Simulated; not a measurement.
# Monolayer Al2ZnS4: surface electronic structure, part 2 of 3

Wanted: the bands by layer, the work function or ionisation potential, and valence spectra of monolayer Al2ZnS4.

DFT, PBEsol, plane-wave PAW, default files, scalar-relativistic (the session's first sound run).

So far, work function, upper face (eV): step 3 (relaxing the atoms) 6.74.

**4. Bands by layer (continued)**

The DOS has structure finer than the step of the table below, so its rows give means over 1 eV, whole bins alone (the curve runs from -17.8 to 3.62 eV). Peaks (eV: height): total -13.3: 5.13, -5.9: 16.6, -2.7: 6.43, -0.7: 5.26; S 3p -5.0: 3.84, -4.4: 4.23, -2.7: 5.79, -0.7: 4.68; Zn 3d -5.9: 13.4; Al 3p -5.0: 0.794, 1.3: 0.757, 2.4: 1.06, 3.3: 1.84; S 3s -14.8: 2.62, -14.1: 1.85, -13.3: 4.12, -11.7: 2.87.

* holds the states left over by the projection beside any projected weight of its own. The DOS by E, zero at the Fermi level; means over each step; 7 of 8 lines; values in states/eV/cell:

| E (eV) | total | S 3p | Zn 3d | Al 3p | S 3s | Al 3s | Zn 4s |
| --- | --- | --- | --- | --- | --- | --- | --- |
| -17 | 0 | 0 | 0 | 0 | 0 | 0 | 0 |
| -16 | 0.399 | 0.00704 | 0 | 0.0473 | 0.255 | 0.0888 | 1.6e-4 |
| -15 | 2.35 | 0.0346 | 2.4e-4 | 0.470 | 1.62 | 0.210 | 0.00278 |
| -14 | 1.65 | 0.0181 | 6.1e-4 | 0.374 | 1.17 | 0.0683 | 0.00688 |
| -13 | 1.64 | 0.0166 | 0.00386 | 0.243 | 1.30 | 0.0458 | 0.0263 |
| -12 | 1.77 | 0.0188 | 0.0889 | 0.00294 | 1.46 | 0.00123 | 0.195 |
| -11 | 0.192 | 0.00162 | 0.0131 | 3.8e-4 | 0.171 | 1.2e-5 | 0.00499 |
| -10 | 0 | 0 | 0 | 0 | 0 | 0 | 0 |
| -9 | 0.197 | 0.119 | 5.7e-5 | 0.0175 | 0.00230 | 0.0564 | 1.3e-5 |
| -8 | 1.70 | 1.03 | 0.00972 | 0.106 | 0.0831 | 0.460 | 0.00226 |
| -7 | 2.73 | 1.48 | 0.468 | 0.271 | 0.106 | 0.375 | 0.0168 |
| -6 | 11.6 | 2.38 | 8.29 | 0.530 | 0.122 | 0.112 | 0.105 |
| -5 | 4.66 | 3.16 | 0.511 | 0.603 | 0.143 | 0.0943 | 0.101 |
| -4 | 4.11 | 3.18 | 0.155 | 0.377 | 0.119 | 0.0472 | 0.176 |
| -3 | 4.00 | 3.53 | 0.102 | 0.153 | 0.0673 | 0.0217 | 0.0429 |
| -2 | 1.52 | 1.28 | 0.103 | 0.0249 | 0.0241 | 0.00420 | 0.0303 |
| -1 | 2.82 | 2.45 | 0.161 | 0.0245 | 0.0481 | 0.0139 | 0.0367 |
| 0 | 1.20 | 0.636 | 0.0549 | 0.230 | 0.0585 | 0.108 | 0.00484 |
| 1 | 1.74 | 0.339 | 0.00105 | 0.543 | 0.135 | 0.444 | 0.00121 |
| 2 | 3.35 | 0.802 | 0.00155 | 0.732 | 0.190 | 0.991 | 0.00567 |
| 3 | 2.60 | 0.297 | 1.0e-3 | 1.05 | 0.165 | 0.171 | 0.0267 |

Sums over each group's atoms; a table of it gives point samples, which can step over narrow peaks. Table of DOS of the group by E, zero at the Fermi level; 7 of 12 lines; values in states/eV:

| E (eV) | layer 2: Zn 3d | other layers: S 3p | layer 1: S 3p | layer 3: S 3p | layer 1: S 3s | other layers: Al 3p | middle: Al 3p |
| --- | --- | --- | --- | --- | --- | --- | --- |
| -17 | 0 | 0 | 0 | 0 | 0 | 0 | 0 |
| -16 | 0 | 0.00413 | 1.7e-5 | 5.6e-4 | 3.1e-6 | 0.0155 | 0.00579 |
| -15 | 2.8e-4 | 0.0308 | 2.9e-4 | 0.0122 | 2.5e-4 | 0.452 | 0.109 |
| -14 | 2.4e-4 | 0.00751 | 4.8e-5 | 0.00685 | 2.1e-4 | 0.112 | 0.277 |
| -13 | 0.00170 | 0.00493 | 3.1e-4 | 0.00186 | 9.7e-4 | 0.00938 | 0.105 |
| -12 | 0.0698 | 5.6e-4 | 0.0167 | 0.00270 | 1.28 | 3.4e-4 | 0.00193 |
| -11 | 6.6e-5 | 0 | 6.2e-6 | 0 | 8.2e-4 | 0 | 1.7e-6 |
| -10 | 0 | 0 | 0 | 0 | 0 | 0 | 0 |
| -9 | 0 | 0.00256 | 0 | 1.4e-4 | 0 | 3.8e-4 | 4.0e-5 |
| -8 | 0.00235 | 0.723 | 1.2e-4 | 0.0460 | 9.6e-5 | 0.0560 | 0.0173 |
| -7 | 0.0354 | 0.580 | 0.00139 | 0.282 | 7.1e-5 | 0.123 | 0.0169 |
| -6 | 11.8 | 1.56 | 0.379 | 0.443 | 0.0239 | 0.358 | 0.183 |
| -5 | 0.422 | 2.35 | 0.234 | 0.951 | 0.0453 | 0.325 | 0.395 |
| -4 | 0.163 | 1.70 | 0.351 | 0.816 | 0.0544 | 0.0629 | 0.300 |
| -3 | 0.0562 | 1.03 | 0.320 | 1.20 | 0.00850 | 0.0221 | 0.0954 |
| -2 | 0.0848 | 0.0247 | 0.711 | 0.0740 | 0.0146 | 0.00244 | 0.00385 |
| -1 | 0.167 | 0.0588 | 2.01 | 0.226 | 0.0256 | 0.00498 | 0.0185 |
| 0 | 0.0575 | 0.0444 | 0.461 | 0.0245 | 0.00285 | 0.231 | 0.0231 |
| 1 | 8.1e-4 | 0.219 | 0.0107 | 0.0780 | 1.0e-4 | 0.465 | 0.0617 |
| 2 | 0.00216 | 0.708 | 0.0246 | 0.265 | 9.9e-4 | 0.551 | 0.216 |
| 3 | 5.1e-4 | 0.104 | 0.0101 | 0.0433 | 0.00121 | 0.566 | 0.336 |

This run's widths, added to any smearing of the DOS itself: Gaussian 0.1 eV, Lorentzian 0.1 eV plus 0.05 an eV of depth. Intensity against binding energy, zero at the Fermi level; values in % of the maximum within 13 eV:

| binding energy (eV) | 100 eV | 1486.7 eV | 5950 eV | 8047.8 eV |
| --- | --- | --- | --- | --- |
| -1 | 0.321 | 0.389 | 0.667 | 0.603 |
| 0 | 2.38 | 2.55 | 4.46 | 3.99 |
| 1 | 10.7 | 10.2 | 14.5 | 12.4 |
| 2 | 5.22 | 5.55 | 8.08 | 6.97 |
| 3 | 5.67 | 9.06 | 14.2 | 12.1 |
| 4 | 7.39 | 12.5 | 25.7 | 24.0 |
| 5 | 14.8 | 20.0 | 29.9 | 26.4 |
| 6 | 99.3 | 99.4 | 67.0 | 47.2 |
| 7 | 11.9 | 15.0 | 21.0 | 18.4 |
| 8 | 2.78 | 5.75 | 15.0 | 14.3 |
| 9 | 1.17 | 2.23 | 6.17 | 5.94 |
| 10 | 0.883 | 2.10 | 7.74 | 7.67 |
| 11 | 1.97 | 6.39 | 28.0 | 28.0 |
| 12 | 5.42 | 19.5 | 89.6 | 89.9 |
| 13 | 2.05 | 13.8 | 72.2 | 73.4 |
| 14 | 1.32 | 13.4 | 76.4 | 78.4 |
| 15 | 0.821 | 11.7 | 72.0 | 74.7 |
| 16 | 0.323 | 3.82 | 23.2 | 24.1 |
| 17 | 0.166 | 1.17 | 6.61 | 6.82 |

Maxima picked by a test of local sharpness, so broad peaks and shoulders can be missing; peaks within 0.45 eV of a curve's cut are left out. Valence peaks, by row:

| photon energy (eV) | binding energy (eV) | height (% of the maximum within 13 eV) | main shell | its share (%) |
| --- | --- | --- | --- | --- |
| 100 | 11.7 | 6.385 | S 3s | 79.21 |
| 100 | 6 | 100 | Zn 3d | 97.19 |
| 100 | 2.65 | 9.321 | S 3p | 69.98 |
| 100 | 0.65 | 16.98 | S 3p | 82.41 |
| 1487 | 13.35 | 18.25 | S 3s | 95.49 |
| 1487 | 11.75 | 22.14 | S 3s | 91.03 |
| 1487 | 6 | 100 | Zn 3d | 92.96 |
| 1487 | 2.65 | 13.16 | S 3p | 72.19 |
| 1487 | 0.65 | 15.31 | S 3p | 73.02 |
| 5950 | 14.7 | 78.72 | S 3s | 96.26 |
| 5950 | 13.35 | 98.27 | S 3s | 96.92 |
| 5950 | 11.75 | 100 | S 3s | 93.45 |
| 5950 | 7.4 | 23.56 | Al 3s | 37.48 |
| 5950 | 5.95 | 67.54 | Zn 3d | 69.91 |
| 5950 | 4.35 | 29.45 | Zn 4s | 32.6 |
| 5950 | 2.65 | 17.43 | S 3p | 58.96 |
| 5950 | 1.75 | 8.484 | S 3p | 36 |
| 5950 | 0.7 | 20.19 | S 3p | 51.47 |
| 5950 | 0.15 | 7.465 | S 3s | 35.65 |
| 8048 | 14.7 | 81.58 | S 3s | 96.44 |
| 8048 | 13.35 | 100.2 | S 3s | 96.9 |
| 8048 | 11.75 | 100 | S 3s | 93.06 |
| 8048 | 7.45 | 22.06 | S 3s | 40.54 |
| 8048 | 5.95 | 47.61 | Zn 3d | 59 |
| 8048 | 4.35 | 27.47 | Zn 4s | 39 |
| 8048 | 2.65 | 14.08 | S 3p | 51.9 |
| 8048 | 1.75 | 7.396 | S 3s | 34.74 |
| 8048 | 0.7 | 16.78 | S 3p | 43.19 |
| 8048 | 0.15 | 6.618 | S 3s | 41.52 |

From the Fermi level. The planar mean, electrostatic potential by z:

| z (Å) | planar mean, electrostatic potential (eV) |
| --- | --- |
| 0.0 | 5.04 |
| 0.5 | 4.35 |
| 1.0 | 3.66 |
| 1.5 | 3.44 |
| 2.0 | 3.44 |
| 2.5 | 3.44 |
| 3.0 | 3.44 |
| 3.5 | 3.44 |
| 4.0 | 3.44 |
| 4.5 | 3.43 |
| 5.0 | 3.42 |
| 5.5 | 3.37 |
| 6.0 | 3.12 |
| 6.5 | 1.95 |
| 7.0 | -3.22 |
| 7.5 | -8.73 |
| 8.0 | -10.8 |
| 8.5 | -6.42 |
| 9.0 | -4.10 |
| 9.5 | 0.0410 |
| 10.0 | -1.02 |
| 10.5 | -5.54 |
| 11.0 | -6.30 |
| 11.5 | -4.95 |
| 12.0 | -4.68 |
| 12.5 | -6.84 |
| 13.0 | -7.68 |
| 13.5 | -4.68 |
| 14.0 | 1.68 |
| 14.5 | 3.64 |
| 15.0 | 1.09 |
| 15.5 | -5.38 |
| 16.0 | -10.7 |
| 16.5 | -6.54 |
| 17.0 | 0.773 |
| 17.5 | 5.47 |
| 18.0 | 6.47 |
| 18.5 | 6.68 |
| 19.0 | 6.73 |
| 19.5 | 6.73 |
| 20.0 | 6.74 |
| 20.5 | 6.74 |
| 21.0 | 6.74 |
| 21.5 | 6.74 |
| 22.0 | 6.74 |
| 22.5 | 6.74 |
| 23.0 | 6.43 |
| 23.5 | 5.74 |

The intensity has structure finer than the step of the table below, so its rows give means over 1 eV, whole bins alone (the curve runs from -17.8 to 1.43 eV). Peaks (eV: height): S K-beta -4.5: 99.9, -0.8: 69.0; S K-beta, E along x -2.8: 101; S K-beta, E along y -2.8: 101; S K-beta, E along z -4.4: 106, -0.7: 129; S L2,3 -13.5: 99.7, -11.8: 82.4.

Shapes are the site's partial DOS without matrix elements, which overweights lines from ligand s bands. The intensity by emission energy less the core level's binding energy, zero at the Fermi level; means over each step; 7 of 11 lines; values in % of the unpolarised maximum:

| emission energy less the core level's binding energy (eV) | S K-beta | S K-beta, E along x | S K-beta, E along y | S K-beta, E along z | S L2,3 | Zn L-alpha | Al K-beta |
| --- | --- | --- | --- | --- | --- | --- | --- |
| -17 | 0.674 | 0.641 | 0.641 | 0.741 | 8.11 | 0.284 | 7.67 |
| -16 | 1.01 | 0.899 | 0.899 | 1.22 | 30.7 | 0.350 | 23.1 |
| -15 | 1.47 | 1.30 | 1.30 | 1.81 | 82.5 | 0.449 | 56.8 |
| -14 | 1.65 | 1.51 | 1.51 | 1.93 | 92.3 | 0.618 | 61.4 |
| -13 | 1.82 | 1.70 | 1.70 | 2.07 | 77.6 | 0.978 | 37.1 |
| -12 | 2.23 | 2.15 | 2.15 | 2.39 | 72.3 | 1.73 | 12.0 |
| -11 | 2.95 | 2.98 | 2.98 | 2.88 | 32.6 | 1.85 | 6.25 |
| -10 | 4.96 | 5.23 | 5.23 | 4.42 | 6.93 | 2.20 | 5.71 |
| -9 | 13.2 | 14.4 | 14.4 | 10.7 | 4.06 | 3.81 | 11.0 |
| -8 | 31.4 | 32.7 | 32.7 | 28.9 | 6.98 | 9.13 | 23.9 |
| -7 | 50.3 | 52.7 | 52.7 | 45.3 | 8.35 | 37.7 | 53.5 |
| -6 | 71.3 | 75.3 | 75.3 | 63.4 | 9.48 | 89.0 | 88.4 |
| -5 | 91.2 | 91.5 | 91.5 | 90.5 | 10.4 | 36.1 | 96.7 |
| -4 | 96.0 | 93.5 | 93.5 | 101 | 8.76 | 10.9 | 68.6 |
| -3 | 93.0 | 96.2 | 96.2 | 86.7 | 5.39 | 5.73 | 33.2 |
| -2 | 61.2 | 65.7 | 65.7 | 52.1 | 2.46 | 4.25 | 12.6 |
| -1 | 61.7 | 42.8 | 42.8 | 99.2 | 3.62 | 3.83 | 8.50 |
| 0 | 30.4 | 19.8 | 19.8 | 51.2 | 1.85 | 2.16 | 10.1 |

Window up to 3.6 eV. Shell moments, by row:

| element | shell | occupied states an atom | centre of occupied part (eV) | rms width of occupied part (eV) | centre up to the window's top (eV) | rms width up to the window's top (eV) |
| --- | --- | --- | --- | --- | --- | --- |
| S | 3s | 1.68 | -12.64 | 3.02 | -11.45 | 4.967 |
| S | 3p | 4.795 | -4.132 | 2.222 | -3.635 | 2.717 |
| Zn | 4s | 0.7516 | -6.769 | 3.913 | -6.072 | 4.556 |
| Zn | 3d | 9.951 | -5.87 | 1.154 | -5.859 | 1.186 |
| Al | 3s | 0.8115 | -8.891 | 3.804 | -3.405 | 5.987 |
| Al | 3p | 1.65 | -8.319 | 4.556 | -3.326 | 6.323 |
| Zn | 4p* | 0.4517 | -3.294 | 2.344 | 1.657 | 2.548 |

The spectra weight each projected shell by its atomic cross section (Dirac–Hartree–Slater) and angular factor, for linear light with the analyser at 0° from the polarisation. Broadening, on top of any smearing of the DOS itself: a Gaussian of 0.1 eV and a Lorentzian of 0.1 eV plus 0.05 times the binding energy (full widths), Fermi edge at 20 K. Each atom is damped by exp[−depth/(λ cos θ)], θ = 60° from the normal, λ from the universal curve. Curves are cut 10 eV under the photon energy, above any shell that the free atom's threshold puts out of reach, or at the lower edge of the window: 17.8 eV at 100 eV, 17.8 eV at 1486.7 eV, 17.8 eV at 5950 eV and 17.8 eV at 8047.8 eV. A star in tables and legends marks shells that hold the states left over by the projection (1.1 % of the filled ones), a stand-in for orbitals that the files don't project on. Dipole terms alone, which is rough above 3 keV; no background, satellites or final-state effects.

Share of each shell in the spectrum's area (%), by photon energy:

| shell | 100 eV | 1486.7 eV | 5950 eV | 8047.8 eV |
| --- | --- | --- | --- | --- |
| S 3s | 7.0 | 31.5 | 71.1 | 75.7 |
| S 3p | 17.7 | 16.5 | 7.6 | 5.7 |
| Zn 4s | 0.4 | 1.9 | 6.2 | 7.2 |
| Zn 3d | 74.4 | 47.3 | 10.0 | 6.2 |
| Al 3s | 0.3 | 2.2 | 4.6 | 4.8 |

Cross sections used, in Mb an electron:

| shell | 100 eV | 1486.7 eV | 5950 eV | 8047.8 eV |
| --- | --- | --- | --- | --- |
| S 3s | 0.12 | 9.8e-4 | 3.4e-5 | 1.5e-5 |
| S 3p | 0.13 | 2.5e-4 | 2.5e-6 | 8.4e-7 |
| Zn 4s | 0.026 | 4.0e-4 | 2.2e-5 | 1.1e-5 |
| Zn 3d | 0.78 | 0.0011 | 5.4e-6 | 1.5e-6 |
| Al 3s | 0.053 | 3.5e-4 | 1.0e-5 | 4.3e-6 |

Regions along c: top from 14.5 to 20.5 Å, middle from 11.0 to 13.0 Å, bottom from 3.5 to 9.5 Å.

States with weight above 0.08 nearest the zero at K of the zone, within the window kept, -8.0 to 2.6 eV (levels that the program groups as degenerate share a row):

| E (eV) | weight, total | weight, top | weight, middle | weight, bottom |
| --- | --- | --- | --- | --- |
| -5.05 | 1.00 | 0.08 | 0.17 | 0.39 |
| -4.48 | 1.00 | 0.68 | 0.09 | 0.03 |
| -4.02 | 1.00 | 0.01 | 0.15 | 0.57 |
| -3.91 | 1.00 | 0.13 | 0.30 | 0.12 |
| -2.93 | 1.00 | 0.87 | 0.06 | 0.01 |
| -2.49 | 1.00 | 0.26 | 0.25 | 0.04 |
| -0.55 | 1.00 | 0.96 | 0.01 | 0.00 |
| 1.64 | 1.00 | 0.02 | 0.13 | 0.69 |
| 2.07 | 1.00 | 0.03 | 0.33 | 0.20 |
| 2.40 | 1.00 | 0.01 | 0.11 | 0.71 |

States with weight above 0.08 nearest the zero at Γ of the zone, within the window kept, -8.0 to 2.6 eV (levels that the program groups as degenerate share a row):

| E (eV) | weight, total | weight, top | weight, middle | weight, bottom |
| --- | --- | --- | --- | --- |
| -5.14 | 1.00 | 0.19 | 0.12 | 0.51 |
| -4.34 | 2.00 | 0.00 | 0.01 | 1.97 |
| -3.55 | 1.00 | 0.29 | 0.24 | 0.21 |
| -3.01 | 2.00 | 0.01 | 0.76 | 0.06 |
| -2.52 | 2.00 | 0.02 | 0.82 | 0.03 |
| -1.11 | 1.00 | 0.65 | 0.12 | 0.07 |
| 0.28 | 2.00 | 1.99 | 0.01 | 0.00 |
| 0.32 | 1.00 | 0.03 | 0.06 | 0.87 |
| 1.68 | 1.00 | 0.06 | 0.44 | 0.14 |
| 2.06 | 1.00 | 0.02 | 0.48 | 0.04 |

States with weight above 0.08 nearest the zero at M of the zone, within the window kept, -8.0 to 2.6 eV (levels that the program groups as degenerate share a row):

| E (eV) | weight, total | weight, top | weight, middle | weight, bottom |
| --- | --- | --- | --- | --- |
| -4.68 | 1.00 | 0.07 | 0.25 | 0.34 |
| -4.39 | 1.00 | 0.01 | 0.48 | 0.05 |
| -4.33 | 1.00 | 0.23 | 0.12 | 0.53 |
| -2.82 | 1.00 | 0.28 | 0.27 | 0.07 |
| -2.69 | 1.00 | 0.03 | 0.29 | 0.03 |
| -1.25 | 1.00 | 0.97 | 0.01 | 0.00 |
| -0.67 | 1.00 | 0.90 | 0.05 | 0.01 |
| -0.21 | 1.00 | 0.02 | 0.15 | 0.66 |
| 0.99 | 1.00 | 0.03 | 0.23 | 0.48 |
| 1.55 | 1.00 | 0.01 | 0.26 | 0.52 |

The largest force component on a free atom is 0.070 eV/Å. The relaxation held a dispersion term that this run leaves out, so the two needn't agree; the term doesn't enter the levels. At the Fermi level the DOS is 0.98 states/eV a cell, and on the broadened curves S 3p holds 48 % of the total there.

**5. With LDA**

This step: DFT, LDA, plane-wave PAW, default files, scalar-relativistic.

The run is repeated with LDA on the same cell, to see how much the levels hang on the functional.

Contents of input.yaml:

```yaml
crystal:
  lattice:
    - [3.6880178989, 3.0e-10, 0.0]
    - [-1.8440089497, 3.1939171899, 0.0]
    - [0.0, 0.0, 24.0116715719]
  atoms:
    - { symbol: S, position: [0.6666666667, 0.3333333333, 0.6812285852] }
    - { symbol: Zn, position: [0.3333333333, 0.6666666667, 0.655780918] }
    - { symbol: S, position: [0.3333333333, 0.6666666667, 0.5486118112] }
    - { symbol: Al, position: [0.6666666667, 0.3333333333, 0.50364917] }
    - { symbol: S, position: [0.0, 0.0, 0.4453749419] }
    - { symbol: Al, position: [0.0, 0.0, 0.3540304939] }
    - { symbol: S, position: [0.6666666667, 0.3333333333, 0.3156640299] }
kpoints:
  mp_grid: { grid: [12, 12, 1] }
scf:
  occupations: { method: fermi_dirac, width: 0.05 }
  n_extra_bands: 8
hamiltonian:
  xc: lda
  pseudopotentials: { kind: paw }
output:
  forces: true
  write_potential: true
  volumetric_format: []
  eigenstates:
    kpoints:
      - [0.33333333, 0.33333333, 0.0]
      - [0.31666667, 0.31666667, 0.0]
      - [0.3, 0.3, 0.0]
      - [0.28333333, 0.28333333, 0.0]
      - [0.26666667, 0.26666667, 0.0]
      - [0.25, 0.25, 0.0]
      # [... 40 more points ...]
      - [0.36666667, 0.26666667, 0.0]
      - [0.35, 0.3, 0.0]
    e_range: [-8.0, 4.0]
    unfold:
      supercell_matrix: [[1, 0, 0], [0, 1, 0], [0, 0, 1]]
      layers:
        axis: 3
        edges: [0.145762, 0.396117, 0.458115, 0.541885, 0.603883, 0.854238]
efield:
  axis: 3
  dipole_correction: true
```

Run with:

```console
$ dft run input.yaml --threads 2 --pin off --max-ram 4096MiB --backend cpu --events-out ev --progress --plain --runs-dir out
```

It took 21 s on 2 threads of Intel Xeon Platinum 8488C (Sapphire Rapids), shared host; peak memory 0.62 GiB.

Numbers from this step:

```yaml
free_energy: -7756.3234 eV
energy_at_zero_smearing: -7756.3201 eV
smearing_term_ts: 0.006536 eV
fermi_energy: 0.4331 eV
work_function_upper_face: 6.933 eV
work_function_lower_face: 3.658 eV
```

A(k,E), total over k along the path and E. Zero: Fermi level.

Ten even steps from '0' (0.19 eV⁻¹) to '9' (6.97 eV⁻¹), each cell a mean:
```
221123322233223211110000001332
222221222112222111111111122112
011111111100100010011111110110
000000000110001111100111101000
000000000013442000111000010000
000000000122222110001111100000
111111122110001112211222211111
000001222321111221222211100000
000001111000000011000011110000
000111110000000001100000011000
122222111223332222322111111221
221112233334443211122222321122
111223332343334443210000011111
322222112322222223443111111223
333322223223332221124444333333
222222233232123233322344432222
332222333322222332233334433333
554445444322222344433344555555
888998776655555567777666678888
445555544444444444565444444444
222221111111111111112211111122
211001111111111111110111111112
```
Columns: k along the path (Å⁻¹) from 0 to 2.69; rows upwards: E (eV) from -7.7 to 2.44.

(Continued in part 3 of 3.)

[Logs are printed without paths, hosts, clocks, repeated set-up lines and the standing remarks that a program may print on its own settings, such as how far it seeks lower states.]

[Hosts, paths, dates, database ids (printed as entryN), source tags and the programs' standing remarks are cut or masked in the printed files.]

[Maps of the electrostatic potential energy from the program leave out the sawtooth potential of an applied field or a dipole correction, so their vacuum need not be flat; work functions include it.]
